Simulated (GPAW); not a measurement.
# Quasiparticle gap of BiTeI (P3m1) in GPAW, part 2 of 2

Wanted: ground state, empty states, screening and self-energy for BiTeI (P3m1).

GPAW 26.7.0; LDA and many-body steps on it, plane waves. Known limits of the many-body steps: not at the basis limit; no spin-orbit coupling; coarse k mesh.

So far. Step 3 (Bands along the symmetry lines): The gap is 1.081 eV, −0.030 eV from the run before at this level. Step 4 (Empty states on the mesh, 3×3×4 mesh, 727 bands): On this mesh the gap is 1.197 eV. The earlier step found 1.111 eV, so this mesh misses an edge.

### Step 5. Screening and self-energy, 3×3×4 mesh, 333 bands, screening to 120 eV

G0W0 replaces the xc potential by the self-energy, built once from these orbitals. Only a window of levels is corrected, while the sums run over the empty bands that the input names.

This step: G0W0 on LDA, plane waves, PAW.

Contents of run.py:

```python
import json
import numpy as np
from gpaw.mpi import world
from gpaw.response.g0w0 import G0W0

gw = G0W0('full.gpw',
    filename='gw',
    kpts=[0, 2],
    bands=(12, 16),
    ecut=120,
    nbands=333,
    integrate_gamma='WS',
    ppa=True)
gw.calculate()
res = {mode: {k: v for k, v in r.items() if k != 'sigma_eskwn'}
       for mode, r in gw.all_results.items()}

if world.rank == 0:
    with open('result.json', 'w') as f:
        json.dump(res, f, default=lambda x: x.tolist())
```

Started as:

```bash
$ mpirun -n 8 gpaw python run.py
```

Numbers of over 12 decimals in the logs are rounded to 6 here.

What it wrote:

```text
Using integrator: PointIntegrator
FrequencyGridDescriptor(from 0.000+0.000j to 0.000+27.211j eV, 2 points)
Nonperiodic BCs:  [False False False]
Using integrator: PointIntegrator
FrequencyGridDescriptor(from 0.000+0.000j to 0.000+27.211j eV, 2 points)
Nonperiodic BCs:  [False False False]
  ___  _ _ _
 |   || | | |
 | | || | | |
 |__ ||_____|
 |___|

BZ k-points: Symmetries present (total): 6

  [... matrices ...]
36 k-points: 3 x 3 x 4 Monkhorst-Pack grid + [0.000000,0.000000,1/8]
10 k-points in the irreducible part of the Brillouin zone
       k-points in crystal coordinates                weights
   0:     0.00000000    0.00000000    0.00000000          1/36
   1:     0.00000000    0.00000000    0.25000000          2/36
   2:     0.00000000    0.00000000    0.50000000          1/36
   3:     0.33333333    0.00000000   -0.25000000          6/36
   4:     0.33333333    0.00000000    0.00000000          6/36
   5:     0.33333333    0.00000000    0.25000000          6/36
   6:     0.33333333    0.00000000    0.50000000          6/36
   7:     0.33333333    0.33333333    0.00000000          2/36
   8:     0.33333333    0.33333333    0.25000000          4/36
   9:     0.33333333    0.33333333    0.50000000          2/36

Distributing spins, k-points and bands (1 x 2 x 4) over 8 processes
Number of blocks: 1

Quasi particle states:
k-points (IBZ indices): [0, 2]
Band range: (12, 16)
  [... matrices ...]
Computational parameters:
Plane wave cut-off: 120 eV
Number of bands: 333
Coulomb cutoff: None
Broadening: 0.1 eV

fxc modes: GW
Kernel: RPA
Using Godby-Needs plasmon-pole approximation:
  Fitting energy: i*E0, E0 = 1.000 Hartree
Summing all q:

Calculating screened Coulomb potential
No Coulomb truncation
FrequencyGridDescriptor(from 0.000+0.000j to 0.000+27.211j eV, 2 points)
Removing empty qpoint cache files...

Calculating chi0 body with:
    Ground state adapter containing:
    Number of spins: 1
    Number of kpoints: 36
    Number of irreducible kpoints: 10
    Number of completely occupied states: 14
    Number of partially occupied states: 14
    Occupied states memory: 4.306640625 M / cpu

    Linear response parametrization:
    q_c: [0.0, 0.0, 0.0]
    Number of frequency points: 2
    Planewave cutoff: 120.0
    Number of bands: 333
    Number of planewaves: 313
    Broadening (eta): 1e-06
    comm.size: 8
    kncomm.size: 8
    blockcomm.size: 1

    Memory estimate of potentially large arrays:
        chi0_wGG: 2.989777 M / cpu
Integrating chi0 body.

Symmetries of q_c:
    Direct symmetries (Uq -> q): 6
    Indirect symmetries (TUq -> q): 6
In total 12 allowed symmetries.

  [... matrices ...]
10 groups of equivalent kpoints. 72.222222% reduction.

Integral kind: response function
Integrating chi0 head and wings.

Symmetries of q_c:
    Direct symmetries (Uq -> q): 6
    Indirect symmetries (TUq -> q): 6
In total 12 allowed symmetries.

  [... matrices ...]
10 groups of equivalent kpoints. 72.222222% reduction.

Integral kind: response function wings

Calculating chi0 body with:
    Ground state adapter containing:
    Number of spins: 1
    Number of kpoints: 36
    Number of irreducible kpoints: 10
    Number of completely occupied states: 14
    Number of partially occupied states: 14
    Occupied states memory: 4.306640625 M / cpu

[... the further q-points ...]

Results:
f:      Occupation numbers
eps:     KS-eigenvalues [eV]
vxc:     KS vxc [eV]
exx:     Exact exchange [eV]
sigma:   Self-energies [eV]
dsigma:  Self-energy derivatives
Z:       Renormalization factors
qp:      QP-energies [eV]

k-point 0 (0): (0.000, 0.000, 0.000)                GW
band       f     eps     vxc     exx   sigma  dsigma       Z      qp
                                                                   GW
  12   1.000   3.075 -14.596 -16.406   1.398  -0.285   0.778   2.755
  13   1.000   3.366 -14.164 -15.426   1.043  -0.279   0.782   3.195
  14   0.000   5.331 -13.225  -9.457  -3.220  -0.264   0.791   5.765
  15   0.000   6.124 -14.007 -10.239  -3.201  -0.267   0.789   6.572

k-point 1 (2): (0.000, 0.000, 0.500)                GW
band       f     eps     vxc     exx   sigma  dsigma       Z      qp
                                                                   GW
  12   1.000   3.241 -14.821 -16.582   1.361  -0.283   0.779   2.929
  13   1.000   3.854 -14.460 -15.084   0.553  -0.273   0.786   3.798
  14   0.000   5.051 -13.453  -9.765  -3.113  -0.256   0.796   5.509
  15   0.000   5.877 -13.612  -9.966  -3.121  -0.264   0.791   6.293
```

Wall time 1.7 min (8 MPI ranks of Arm Neoverse V2, shared host); peak memory 4.3 GiB.

This step gave:

| Item | Value |
| --- | --- |
| G0W0 gap on the points computed | 1.711 eV |
| least direct G0W0 gap on the computed points | 1.711 eV |
| Z at the valence top | 0.7857 |
| Z at the conduction bottom | 0.7962 |
| starting gap on the mesh | 1.197 eV |
| k of the valence top | 0, 0, 0.5 |
| k of the conduction bottom | 0, 0, 0.5 |

The gap on the mesh goes from 1.20 eV to 1.71 eV, a correction of +0.51 eV. The start differs from the 1.11 eV found before because the two sample other k points.

Limits: finite bands, cutoff and mesh; no spin-orbit coupling; coarse k mesh. v1 is the top filled band, c1 the lowest empty one. The levels before and after the correction (eV, zero at the valence-band top of each column):

|  | conduction bottom | valence top |
| --- | --- | --- |
| Kohn-Sham | 1.20 | 0.00 |
| G0W0 | 1.71 | 0.00 |

```
                  level  energy (eV)
Kohn-Sham  (0 0 0.5) v2       -0.612
Kohn-Sham  (0 0 0.5) v1        0.000
Kohn-Sham  (0 0 0.5) c1        1.197
Kohn-Sham  (0 0 0.5) c2        2.023
     G0W0  (0 0 0.5) v2       -0.869
     G0W0  (0 0 0.5) v1        0.000
     G0W0  (0 0 0.5) c1        1.711
     G0W0  (0 0 0.5) c2        2.495
```

### Step 6. Where the time went

Times are wall times on 8 MPI ranks of Arm Neoverse V2, shared host, good to a factor of about two.

```csv
step,time,share,memory (GiB)
ground state,5.5 s,4 %,1.4
bands along the symmetry lines,9.1 s,6 %,1.5
empty states on the mesh,31 s,21 %,4.5
screening and self-energy,1.7 min,69 %,4.3
```

### Step 7. Summary of results

```yaml
lda_gap: 1.08 eV, indirect
g0w0_gap_on_the_mesh: 1.71 eV
g0w0_gap_over_the_zone_rigid_shift: 1.60 eV
gw_settings: 3×3×4 mesh, 333 bands, screening to 120 eV, Godby-Needs plasmon pole
known_limits: not at the basis limit; no spin-orbit coupling; coarse k mesh
```

G0W0 moves the gap on the mesh from 1.20 eV to 1.71 eV (+0.51 eV), with Z of 0.79 and 0.80 at the edges. The mesh misses the band edges by 0.12 eV in all; a rigid shift gives 1.60 eV for the zone. Only 2 of the mesh's irreducible points were corrected, so a valley elsewhere could overtake. The dearest step here is «screening and self-energy». Against experiment, by G0W0@LDA: the gap of 1.60 eV lies +1.22 eV from the measured 0.38 eV (optical, 2012). An exciton line or allowed optical edge lies below the quasiparticle gap by the binding energy; a forbidden edge can push the onset above it. The calculation has static nuclei and no excitons; a measured gap holds zero-point and thermal motion, which mostly lowers it. A miss this large is more than these effects usually give: tightly bound excitons can cover part of it, absorption edges can read low, one-shot GW can overshoot, and the runs shown don't tell these apart. Bands and cutoff are finite, so the gap is not at the basis limit. The miss can reach some tenths of an eV and take either sign; the mesh is an error of its own. These stock PAW sets were not made for GW; the filled d or f shell of I and Te lies in the frozen core, which bears on start and correction. In the G0W0 run levels were corrected at 2 k points alone, so a gap called «on the mesh» is the least over those, and an edge elsewhere would be missed. A denser mesh or path gives a starting gap of 1.08 eV: the GW mesh misses a band edge, so its gaps are not the fundamental one. The 3×3×4 mesh is coarse for this cell, which bears on the long-range parts of exchange and screening. Where an edge is built on 6p states of lead, bismuth or thallium, scalar-relativistic gaps usually stand too wide, by a few tenths to over one eV. The many-body steps are scalar-relativistic: spin-orbit coupling is not in them.

[Paths, hosts, dates, memory and timing lines, banners, echoed tables and standing remarks are left out of the program output.]

[Logs are printed without paths, hosts, clocks, repeated set-up lines and the standing remarks that a program may print on its own settings, such as how far it seeks lower states.]

[Runs of the session that timed out or met a known fault of the program may be left out.]

[Hosts, paths, dates, database ids (printed as entryN), source tags and the programs' standing remarks are cut or masked in the printed files.]
